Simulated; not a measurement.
# Ca3TlN (Pm-3m): vibrational entropy S against temperature, fitted and tested on a withheld row

System: Ca3TlN (Pm-3m), 3 Ca, 1 Tl and 1 N in the cell. Cell as run: a = 4.875, b = 4.875, c = 4.875 Å, angles 90.0, 90.0, 90.0°, 5 atoms. From the study “Ca3TlN (Pm-3m): phonons and vibrational spectra”.

Method: DFT PBEsol, scalar-relativistic, plane waves, PAW; PAW set soft_1. Settings shared by all rows: cutoff 420 eV, 8×8×8 k-mesh, 2×2×2 q-mesh, Methfessel-Paxton occupations, smearing width 0.2 eV, PAW set soft 1. Spin-orbit coupling is left out, which can matter for the heavy elements here. These are harmonic frequencies at zero temperature: anharmonic shifts, linewidths and thermal expansion are left out.

Harmonic thermodynamic functions per atom, from the density of states. Interpolated from a 2×2×2 q mesh.

The table, with one value held back:

| temperature (K) | vibrational entropy S (J/mol-atom/K) |
| --- | --- |
| 0 | 0.00 |
| 50 | 4.73 |
| 100 | 12.69 |
| 200 | 25.66 |
| 300 | 34.75 |
| 400 | 41.54 |
| 500 | 46.92 |
| 600 | 51.37 |
| 700 | 55.16 |
| 800 | 58.45 |
| 900 | 61.36 |
| 1000 | ? |

Q: Fit the rows given and predict the vibrational entropy S at temperature = 1000 K.

**Law.** At high temperature the harmonic entropy is S = 3R [ln(T/θ₀) + 1] + b/T², with kθ₀ the geometric mean of ħω, so S − 3R ln T is a straight line in 1/T² (3R = 24.943 J/(mol K), T in K). Only rows from 300 K up are used. In symbols, S − 3R ln T = c0 + c1 (10⁴/T²), with vibrational entropy S in J/mol-atom/K.

**Fit.** Least squares on 7 rows: the means are 0.0413953 for 10⁴/T² and -108.08 for S − 3R ln T; the sums about the means are Sxx = 0.00744136 and Sxy = 0.059739. So c1 = Sxy/Sxx = 8.028 and c0 = -108.08 − c1 × 0.0413953 = -108.413.

```csv
temperature (K),10⁴/T²,S − 3R ln T,computed,fit,computed − fit
300,0.11111,-107.5217,34.75,34.751,-0.001
400,0.0625,-107.9075,41.54,41.536,0.004
500,0.04,-108.0935,46.92,46.922,-0.002
600,0.027778,-108.1912,51.37,51.371,-0.001
700,0.020408,-108.2462,55.16,55.157,0.003
800,0.015625,-108.2869,58.45,58.449,0.001
900,0.012346,-108.3149,61.36,61.361,-0.001
```

The intercept is 3R (1 − ln θ₀), so θ₀ = exp(1 − c0/3R) = 210 K, or 146 cm⁻¹.

**Prediction.** At temperature = 1000 K, 10⁴/T² = 0.01, the fit gives S − 3R ln T = -108.3327, so the law predicts 63.970 J/mol-atom/K. The computed value is 63.97 J/mol-atom/K, within one unit of its last digit of the prediction. The row lies beyond the fitted rows, so this is an extrapolation.

The run (DFPT phonons, PBEsol, Ca3TlN, 5 atoms, k-mesh 8×8×8, cutoff 420 eV, q-mesh 2×2×2) took 4.6 min on 4 threads of Arm Neoverse V1, shared host.

[Logs are printed without paths, hosts, clocks, repeated set-up lines and the standing remarks that a program may print on its own settings, such as how far it seeks lower states.]

[Hosts, paths, dates, database ids (printed as entryN), source tags and the programs' standing remarks are cut or masked in the printed files.]
